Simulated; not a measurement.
**The self-interstitial Si_i (6-fold void) in SiO2 (P3_221) at charge 0**

Aim: the structure, spin and electronic states of Si_i (6-fold void) in SiO2 (P3_221) with charge 0. The model is a cell of 72 host atoms with 1 Si put in.

Main program and level: unnamed code; plane-wave PAW DFT, PBEsol, HSE06 and PBE0; relaxation and single points of a defect supercell.

**1. Starting point**

The cell holds 73 atoms: 25 Si and 48 O. Its edges and angles: a = 9.896 Å, b = 9.896 Å, c = 10.882 Å, α = 90.0°, β = 90.0°, γ = 120.0°. It derives from SiO2 (space group P3_221). Nearest the centre at fractional (0.463, 0.174, 0.405): Si73 at 0.00 Å, O9 at 2.18 Å, Si3 at 2.19 Å, O17 at 2.19 Å, O40 at 2.19 Å, O23 at 2.19 Å, O7 at 2.37 Å, O43 at 2.63 Å.

Structure file:

```xyz
73
Lattice="9.8965 0.0000 0.0000 -4.9482 8.5706 0.0000 0.0000 0.0000 10.8825" Properties=species:S:1:pos:R:3 pbc="T T T"
Si   -1.1635    2.0152    1.8137
Si    1.3106    2.2701    0.0000
Si    2.3270    0.0000    3.6275
O    -1.0939    3.1405    2.9817
O     0.7926    3.6624    4.7954
O     0.3013    1.7677    1.1679
O     1.3802    1.1448    4.2733
O     2.7754    2.5176    0.6458
O     3.2668    0.6229    2.4595
Si   -1.1635    2.0152    7.2550
Si    1.3106    2.2701    5.4412
Si    2.3270    0.0000    9.0687
O    -1.0939    3.1405    8.4229
O     0.7926    3.6624   10.2367
O     0.3013    1.7677    6.6092
O     1.3802    1.1448    9.7145
O     2.7754    2.5176    6.0870
O     3.2668    0.6229    7.9008
Si   -3.6376    6.3005    1.8137
Si   -1.1635    6.5554    0.0000
Si   -0.1471    4.2853    3.6275
O    -3.5680    7.4258    2.9817
O    -1.6815    7.9477    4.7954
O    -2.1728    6.0530    1.1679
O    -1.0939    5.4301    4.2733
O     0.3013    6.8029    0.6458
O     0.7926    4.9082    2.4595
Si   -3.6376    6.3005    7.2550
Si   -1.1635    6.5554    5.4412
Si   -0.1471    4.2853    9.0687
O    -3.5680    7.4258    8.4229
O    -1.6815    7.9477   10.2367
O    -2.1728    6.0530    6.6092
O    -1.0939    5.4301    9.7145
O     0.3013    6.8029    6.0870
O     0.7926    4.9082    7.9008
Si    3.7848    2.0152    1.8137
Si    6.2589    2.2701    0.0000
Si    7.2752    0.0000    3.6275
O     3.8543    3.1405    2.9817
O     5.7409    3.6624    4.7954
O     5.2495    1.7677    1.1679
O     6.3284    1.1448    4.2733
O     7.7236    2.5176    0.6458
O     8.2150    0.6229    2.4595
Si    3.7848    2.0152    7.2550
Si    6.2589    2.2701    5.4412
Si    7.2752    0.0000    9.0687
O     3.8543    3.1405    8.4229
O     5.7409    3.6624   10.2367
O     5.2495    1.7677    6.6092
O     6.3284    1.1448    9.7145
O     7.7236    2.5176    6.0870
O     8.2150    0.6229    7.9008
Si    1.3106    6.3005    1.8137
Si    3.7848    6.5554    0.0000
Si    4.8011    4.2853    3.6275
O     1.3802    7.4258    2.9817
O     3.2668    7.9477    4.7954
O     2.7754    6.0530    1.1679
O     3.8543    5.4301    4.2733
O     5.2495    6.8029    0.6458
O     5.7409    4.9082    2.4595
Si    1.3106    6.3005    7.2550
Si    3.7848    6.5554    5.4412
Si    4.8011    4.2853    9.0687
O     1.3802    7.4258    8.4229
O     3.2668    7.9477   10.2367
O     2.7754    6.0530    6.6092
O     3.8543    5.4301    9.7145
O     5.2495    6.8029    6.0870
O     5.7409    4.9082    7.9008
Si    3.7237    1.4855    4.4089
```

Screening for the image-charge correction: ε∞ = (2.49, 2.49, 2.52), ε0 = (4.63, 4.63, 4.85), from a response run on this crystal (DFPT, PBEsol) at that run's own cell.

The cell's shortest repeat is 9.9 Å.

**2. Relaxing the atoms, PBEsol**

Each atom starts 0.05 Å or so off its site in a random direction. Forces are taken at one point at (¼, ¼, ¼).

q0.relax/input.yaml reads:

```yaml
crystal:
  lattice:
    - [4.94823701, 0.0, 0.0]
    - [-2.4741185, 4.28529895, 0.0]
    - [0.0, 0.0, 5.44124108]
  atoms:
    - { symbol: Si, position: [0.0, 0.470263, 0.333333] }
    - { symbol: Si, position: [0.529737, 0.529737, 0.0] }
    - { symbol: Si, position: [0.470263, 0.0, 0.666667] }
    - { symbol: O, position: [0.145358, 0.732865, 0.547981] }
    - { symbol: O, position: [0.587508, 0.854642, 0.881314] }
    - { symbol: O, position: [0.267135, 0.412492, 0.214648] }
    - { symbol: O, position: [0.412492, 0.267135, 0.785352] }
    - { symbol: O, position: [0.854642, 0.587508, 0.118686] }
    - { symbol: O, position: [0.732865, 0.145358, 0.452019] }
  supercell: [2, 2, 2]
  defects:
    - { interstitial: { symbol: Si, position: [0.462931, 0.173328, 0.405135] } }
basis:
  ecutwfc: 420
  xc_grid: 2
hamiltonian:
  xc: pbesol
  pseudopotentials: { kind: paw, paw: { folder: soft_1 }, xc_functional: pbe }
kpoints:
  mp_grid: { grid: [1, 1, 1], shift: [0.25, 0.25, 0.25] }
scf:
  occupations: { method: fixed }
  max_iter: 100
output:
  forces: true
  charged_corrections:
    epsilon: [2.49, 2.49, 2.52]
    static_epsilon: [4.63, 4.63, 4.85]
    defect_position: [0.463281, 0.173531, 0.405135]
relax:
  f_tol: 0.02
  max_steps: 60
  random_displacement: { amplitude: 0.05, seed: 8655 }
checkpoint:
  write: "../q0.relax.run"
  compress: false
  write_wavefunctions: true
  write_every: 100000
```

On the command line:

```console
dft run input.yaml --threads 8 --pin off --max-ram 18841MiB --backend cpu --events-out ev --progress --plain --runs-dir out
```

Numbers of over 12 decimals in the logs are rounded to 6 here.

What it wrote:

```text
[... repeated set-up lines and file paths are left out, and long positions are rounded to six places ...]
Engine: dft, aarch64-unknown-linux-gnu
Pseudopotentials: kind: paw
Pseudopotential: Si, paw, valence charge 4, recommended cutoff 420 eV (normal), soft_1/Si.paw
Pseudopotential: O, paw, valence charge 6, recommended cutoff 420 eV (normal), soft_1/O.paw
Functional definition: PBEsol
  exchange = pbesol_x
  correlation = pbesol_c
Crystal: 73 atoms, lattice volume = 923.038 Å³
Basis set: ecut = 420 eV, 18049 PW (Γ), exchange–correlation on 144×144×150 points (8 copies of the dense FFT grid, shifted against one another)
Bands: 267, of which v1, the nominal top of the filled ones, is band 194 counted from 1 (193 counted from 0)
Symmetry: 1 space group operations
k-points: 1
Non-local potential: Si, projectors of the file, l = 0: 2, l = 1: 2, l = 2: 1
Non-local potential: O, projectors of the file, l = 0: 2, l = 1: 2, l = 2: 1
PAW form: soft (Blöchl's): semilocal exchange-correlation on the pseudo side does not see the compensation charge
PAW frozen core: Si, regenerated for the run's functional, and the local potential with it (the file was generated under x = pbe(κ = 0.804, μ = 0.219515), c = pbe(β = 0.066725))
PAW frozen core: O, regenerated for the run's functional, and the local potential with it (the file was generated under x = pbe(κ = 0.804, μ = 0.219515), c = pbe(β = 0.066725))
PAW one-centre angular grid: Si, 110 points (default); XC on 64 Gauss nodes
PAW one-centre angular grid: O, 110 points (default); XC on 64 Gauss nodes
Initial density: superposition of atomic densities (chi_scale 0.1, normalization cell, long waves kept (reshape's long-wave potential 0.32 eV rms))
Initial wavefunctions: pseudopotential atomic-orbital guess
Functional: x = pbesol(κ = 0.804, μ = 0.123457), c = pbesol(β = 0.046)
SCF iter   1: F=—  HF=-42563.883020 eV  |F-HF|=—  |Δ(HF+E_count)|=         —  Δρ=1.20e-1  dr2=1.25e2  ethr=3.10e-3  ⟨swp⟩=5.0  Hψ=884  notcnv=0  defer=68
preconditioner: auto → Resta (q_TF=auto, 2.361 Å⁻¹)  ε∞=2.9  [insulator: Δε(μ)=1.791 eV  Ē_g=17.474 eV  n_scr=212 (ndim 8)  ℏωp=24.0 eV  f_vac=0.005  ε∞_Penn≈2.9]
SCF iter   2: F=—  HF=-42530.050829 eV  |F-HF|=—  |Δ(HF+E_count)|=    3.38e1  Δρ=4.27e-2  dr2=8.68e0  ethr=3.10e-3  ⟨swp⟩=4.0  Hψ=625  notcnv=0  defer=71
SCF iter   3: F=—  HF=-42528.644950 eV  |F-HF|=—  |Δ(HF+E_count)|=    1.41e0  Δρ=1.99e-2  dr2=2.28e0  ethr=2.24e-3  ⟨swp⟩=3.0  Hψ=206  notcnv=0  defer=71
SCF iter   4: F=—  HF=-42528.543041 eV  |F-HF|=—  |Δ(HF+E_count)|=   1.02e-1  Δρ=3.24e-3  dr2=9.45e-2  ethr=5.88e-4  ⟨swp⟩=4.0  Hψ=450  notcnv=0  defer=71
SCF iter   5: F=—  HF=-42528.571911 eV  |F-HF|=—  |Δ(HF+E_count)|=   2.89e-2  Δρ=2.46e-3  dr2=4.66e-2  ethr=2.44e-5  ⟨swp⟩=4.0  Hψ=399  notcnv=0  defer=71
SCF iter   6: F=—  HF=-42528.572300 eV  |F-HF|=—  |Δ(HF+E_count)|=   3.89e-4  Δρ=5.19e-4  dr2=2.92e-3  ethr=1.20e-5  ⟨swp⟩=3.0  Hψ=398  notcnv=0  defer=71
SCF iter   7: F=—  HF=-42528.574811 eV  |F-HF|=—  |Δ(HF+E_count)|=   2.51e-3  Δρ=3.33e-4  dr2=9.14e-4  ethr=7.51e-7  ⟨swp⟩=2.0  Hψ=462  notcnv=0  defer=71
SCF iter   8: F=—  HF=-42528.575204 eV  |F-HF|=—  |Δ(HF+E_count)|=   3.94e-4  Δρ=1.09e-4  dr2=8.61e-5  ethr=2.36e-7  ⟨swp⟩=2.0  Hψ=395  notcnv=0  defer=71
SCF iter   9: F=-42528.575261 eV  HF=-42528.575249 eV  |F-HF|=1.22e-5  |Δ(HF+E_count)|=   4.47e-5  Δρ=2.80e-5  dr2=7.77e-6  ethr=2.58e-9  ⟨swp⟩=4.0  Hψ=1028  notcnv=0
SCF 1 converged in 9 iterations: F = -42528.575261 eV  dr2 = 7.77e-6
  greatest PAW one-centre occupation: 0.869 electrons in one spin orbital (limit 2), on the O atom at site 6 (counted from 0), in its partial waves of l = 0
relax step   1: F+E_penalty+E_count = -42528.57526135 eV  Δ(F+E_penalty+E_count) = +0.000e0 eV  max|allowed force component| = 5.884e0 eV/Å  Δτ_max = 0.0000 Å  (9 SCF iters, dr2 threshold 1.00e-5 eV, accepted)
[... the SCF cycles and remarks between the steps are left out from here to the last step ...]
relax step   2: F+E_penalty+E_count = -42531.77647610 eV  Δ(F+E_penalty+E_count) = -3.201e0 eV  max|allowed force component| = 3.167e0 eV/Å  Δτ_max = 0.1427 Å  (6 SCF iters, dr2 threshold 1.00e-4 eV, accepted)
relax step   3: F+E_penalty+E_count = -42534.08437710 eV  Δ(F+E_penalty+E_count) = -2.308e0 eV  max|allowed force component| = 1.060e0 eV/Å  Δτ_max = 0.1963 Å  (6 SCF iters, dr2 threshold 1.00e-4 eV, accepted)
relax step   4: F+E_penalty+E_count = -42534.60912879 eV  Δ(F+E_penalty+E_count) = -5.248e-1 eV  max|allowed force component| = 1.214e0 eV/Å  Δτ_max = 0.2000 Å  (6 SCF iters, dr2 threshold 1.00e-4 eV, accepted)
relax step   5: F+E_penalty+E_count = -42534.79093081 eV  Δ(F+E_penalty+E_count) = -1.818e-1 eV  max|allowed force component| = 4.698e-1 eV/Å  Δτ_max = 0.0799 Å  (5 SCF iters, dr2 threshold 1.00e-4 eV, accepted)
relax step   6: F+E_penalty+E_count = -42534.90961273 eV  Δ(F+E_penalty+E_count) = -1.187e-1 eV  max|allowed force component| = 3.504e-1 eV/Å  Δτ_max = 0.2000 Å  (7 SCF iters, dr2 threshold 3.30e-5 eV, accepted)
relax step   7: F+E_penalty+E_count = -42534.83616740 eV  Δ(F+E_penalty+E_count) = +7.345e-2 eV  max|allowed force component| = 3.504e-1 eV/Å  Δτ_max = 0.2000 Å  (7 SCF iters, dr2 threshold 1.84e-5 eV, rejected (line search))
relax step   8: F+E_penalty+E_count = -42534.91924575 eV  Δ(F+E_penalty+E_count) = -9.633e-3 eV  max|allowed force component| = 4.153e-1 eV/Å  Δτ_max = 0.1000 Å  (10 SCF iters, accepted)
relax step   9: F+E_penalty+E_count = -42534.85269948 eV  Δ(F+E_penalty+E_count) = +6.655e-2 eV  max|allowed force component| = 8.369e-1 eV/Å  Δτ_max = 0.1000 Å  (6 SCF iters, dr2 threshold 9.60e-5 eV, rejected (line search))
relax step  10: F+E_penalty+E_count = -42534.95388124 eV  Δ(F+E_penalty+E_count) = -3.464e-2 eV  max|allowed force component| = 8.340e-2 eV/Å  Δτ_max = 0.0500 Å  (9 SCF iters, accepted)
relax step  11: F+E_penalty+E_count = -42534.95638505 eV  Δ(F+E_penalty+E_count) = -2.504e-3 eV  max|allowed force component| = 6.807e-2 eV/Å  Δτ_max = 0.0227 Å  (7 SCF iters, dr2 threshold 4.35e-7 eV, accepted)
SCF iter   1: F=—  HF=-42534.960792 eV  |F-HF|=—  |Δ(HF+E_count)|=         —  Δρ=9.20e-4  dr2=5.40e-3  ethr=1.42e-5  ⟨swp⟩=6.0  Hψ=533  notcnv=0  defer=71
SCF iter   2: F=—  HF=-42534.959319 eV  |F-HF|=—  |Δ(HF+E_count)|=   1.47e-3  Δρ=4.95e-4  dr2=1.60e-3  ethr=1.39e-6  ⟨swp⟩=2.0  Hψ=370  notcnv=0  defer=71
SCF iter   3: F=—  HF=-42534.958920 eV  |F-HF|=—  |Δ(HF+E_count)|=   3.99e-4  Δρ=2.27e-4  dr2=3.35e-4  ethr=4.13e-7  ⟨swp⟩=2.0  Hψ=351  notcnv=0  defer=71
SCF iter   4: F=—  HF=-42534.958855 eV  |F-HF|=—  |Δ(HF+E_count)|=   6.51e-5  Δρ=4.99e-5  dr2=1.18e-5  ethr=8.63e-8  ⟨swp⟩=2.0  Hψ=351  notcnv=0  defer=66
SCF iter   5: F=—  HF=-42534.957858 eV  |F-HF|=—  |Δ(HF+E_count)|=   9.97e-4  Δρ=2.16e-5  dr2=3.31e-6  ethr=3.04e-9  ⟨swp⟩=2.0  Hψ=381  notcnv=0  defer=66
SCF iter   6: F=—  HF=-42534.957857 eV  |F-HF|=—  |Δ(HF+E_count)|=   5.45e-7  Δρ=7.88e-6  dr2=4.53e-7  ethr=8.54e-10  ⟨swp⟩=2.0  Hψ=395  notcnv=0  defer=66
SCF iter   7: F=-42534.957857 eV  HF=-42534.957857 eV  |F-HF|=4.01e-8  |Δ(HF+E_count)|=   1.11e-8  Δρ=2.14e-6  dr2=3.40e-8  ethr=2.58e-11  ⟨swp⟩=5.0  Hψ=962  notcnv=0
SCF 12 converged in 7 iterations: F = -42534.957857 eV  dr2 = 3.40e-8
relax step  12: F+E_penalty+E_count = -42534.95785741 eV  Δ(F+E_penalty+E_count) = -1.472e-3 eV  max|allowed force component| = 1.807e-2 eV/Å  Δτ_max = 0.0210 Å  (7 SCF iters, accepted)
NSCF: frozen V_eff on 1 k-points
the band table was solved once a step of the walk had ended and its energy, with any forces and stress, was formed, with the checks that follow a solve (1422 applications of the Hamiltonian). They found nothing against the state; [...]
SCF converged after 7 iterations
Free energy (F): -42534.957857 eV
Harris-Foulkes:  -42534.957857 eV  (|F-HF|=4.01e-8)
Internal energy: -42534.957857 eV  (E = F + TS)
E sigma→0 (E₀):  -42534.957857 eV
Fermi energy:    5.412559 eV
--- Per-component energies (eV) ---
  E_band       = -1630.803818
  E_kinetic    = 9334.620353
  E_local      = -23278.229365  (includes V_loc(G=0)·N_el)
  E_nonlocal   = 3081.764760
  E_hartree    = 8499.779887
  E_xc         = -4818.437105
  E_vxc        = -5584.934323  (∫ρ·V_xc dr)
  E_paw        = -20029.371438  (= ΣΔE_a)
  E_vpaw       = -2183.624743  (= ΣTr[D̂ρ^β])
  E_aug_tail   = 0.039861  (compensation charges beyond the density's cutoff)
  E_ewald      = -15327.607648
  E_core_change = 2.482837  (= ΣΔE_core)
  E_smearing   = -0.000000  (= −TS)
  E_closure    = -0.000000  (closes the sum)
  Σ components = -42534.957857   (vs F -42534.957857, Δ=0.00e0)
--- Forces (eV/Å), atoms counted from 1 ---
  atom   1  Si     0.00219123    -0.00332710     0.00272968
  atom   2  Si    -0.00106076     0.00204461     0.00454212
  atom   3  Si    -0.00233800    -0.01405560    -0.00897818
  [... 3 atoms left out ...]
  atom   7  O      0.00163902     0.00212375     0.00246749
  [... 1 atom left out ...]
  atom   9  O     -0.00953579    -0.00914836    -0.00088859
  [... 7 atoms left out ...]
  atom  17  O     -0.00425052     0.00403703    -0.00473823
  [... 5 atoms left out ...]
  atom  23  O      0.00076444    -0.01287811     0.00396470
  [... 13 atoms left out ...]
  atom  37  Si    -0.00666572    -0.01020160     0.00757144
  [... 2 atoms left out ...]
  atom  40  O     -0.00503959     0.00563838    -0.00409471
  [... 2 atoms left out ...]
  atom  43  O      0.00995190    -0.01263273    -0.00540094
  [... 7 atoms left out ...]
  atom  51  O      0.00829842     0.00239364     0.00603589
  [... 21 atoms left out ...]
  atom  73  Si    -0.00330572     0.00703349     0.00545640
  max |Σ_I F_I| component: 2.01e-5 eV/Å
--- Band table (eV) ---
  k-point 0: bands = ["-16.9418", "-16.7920", "-16.5305", "-16.4086", [... 259 left out ...] "14.0609", "14.1353", "14.1750", "14.2233"]
--- Relaxed structure (12 steps of the walk, 10 accepted, 0 SCFs on fresh bases) ---
  F+E_penalty+E_count = -42534.95785741 eV   max|allowed force component| = 1.807e-2 eV/Å
  atoms:
    - { symbol: Si, position: [-0.004326, 0.227413, 0.162580] }
    - { symbol: Si, position: [0.266912, 0.273527, -0.003989] }
    - { symbol: Si, position: [0.248331, 0.012770, 0.336751] }
    [... 3 atoms left out ...]
    - { symbol: O, position: [0.167631, 0.107628, 0.406182] }
    [... 1 atom left out ...]
    - { symbol: O, position: [0.335906, 0.072708, 0.196044] }
    [... 7 atoms left out ...]
    - { symbol: O, position: [0.424299, 0.273385, 0.550536] }
    [... 5 atoms left out ...]
    - { symbol: O, position: [0.275612, 0.902598, 0.438412] }
    [... 13 atoms left out ...]
    - { symbol: Si, position: [0.488797, 0.232394, 0.154318] }
    [... 2 atoms left out ...]
    - { symbol: O, position: [0.575116, 0.348855, 0.282159] }
    [... 2 atoms left out ...]
    - { symbol: O, position: [0.723771, 0.126994, 0.393714] }
    [... 7 atoms left out ...]
    - { symbol: O, position: [0.663589, 0.236310, 0.636643] }
    [... 21 atoms left out ...]
    - { symbol: Si, position: [0.499845, 0.200240, 0.416292] }
```

Wall time 76 s (8 threads of Arm Neoverse V2, shared host); peak memory 1.6 GiB; 9.1 min of CPU time.

Relaxation path:

```csv
step,energy less that of the first step (eV),largest force component (eV/Å)
1,0.0000,5.8837
2,-3.2012,3.1668
3,-5.5091,1.0603
4,-6.0339,1.2141
5,-6.2157,0.4698
6,-6.3344,0.3504
7,-6.2609,0.3504
8,-6.3440,0.4153
9,-6.2774,0.8369
10,-6.3786,0.0834
11,-6.3811,0.0681
12,-6.3826,0.0181
```

Relaxation steps 7, 9 were tried and not accepted.

The atoms that moved most (Å, from the sites as typed, ahead of the random displacement, the mean shift of all atoms taken out):

```csv
atom,dx,dy,dz,length
O9,-0.305,0.003,-0.323,0.444
O51,0.145,0.261,0.323,0.439
O7,-0.257,-0.219,0.150,0.370
O41,0.313,0.113,-0.153,0.366
Si73,0.229,0.234,0.125,0.350
O8,-0.048,0.238,-0.017,0.243
O49,-0.189,0.150,0.019,0.242
O23,-0.060,-0.209,-0.021,0.218
```

The largest force component ends at 0.0181 eV/Å, within the tolerance of 0.02 eV/Å. The energy fell by 6.38 eV, counted from the randomly displaced start.

Neighbours of Si73 at the end:

```csv
atom,distance (Å)
O40,1.937
O17,1.939
Si47,2.399
Si3,2.402
O43,2.665
O23,2.669
O9,2.815
O51,2.815
```

Among the atoms that came to bonding distance: Si47–Si73 2.40 Å (from 2.85).

(Part 1 of 2 ends here.)

[Logs are printed without paths, hosts, clocks, repeated set-up lines and the standing remarks that a program may print on its own settings, such as how far it seeks lower states.]

[Hosts, paths, dates, database ids (printed as entryN), source tags and the programs' standing remarks are cut or masked in the printed files.]

[A defect's name tells the site on which it was built; relaxed atoms can leave that site.]

[For some hosts the program warned that the k-mesh of the response run may be too coarse for force constants and the static dielectric constant; such warnings are not shown here.]
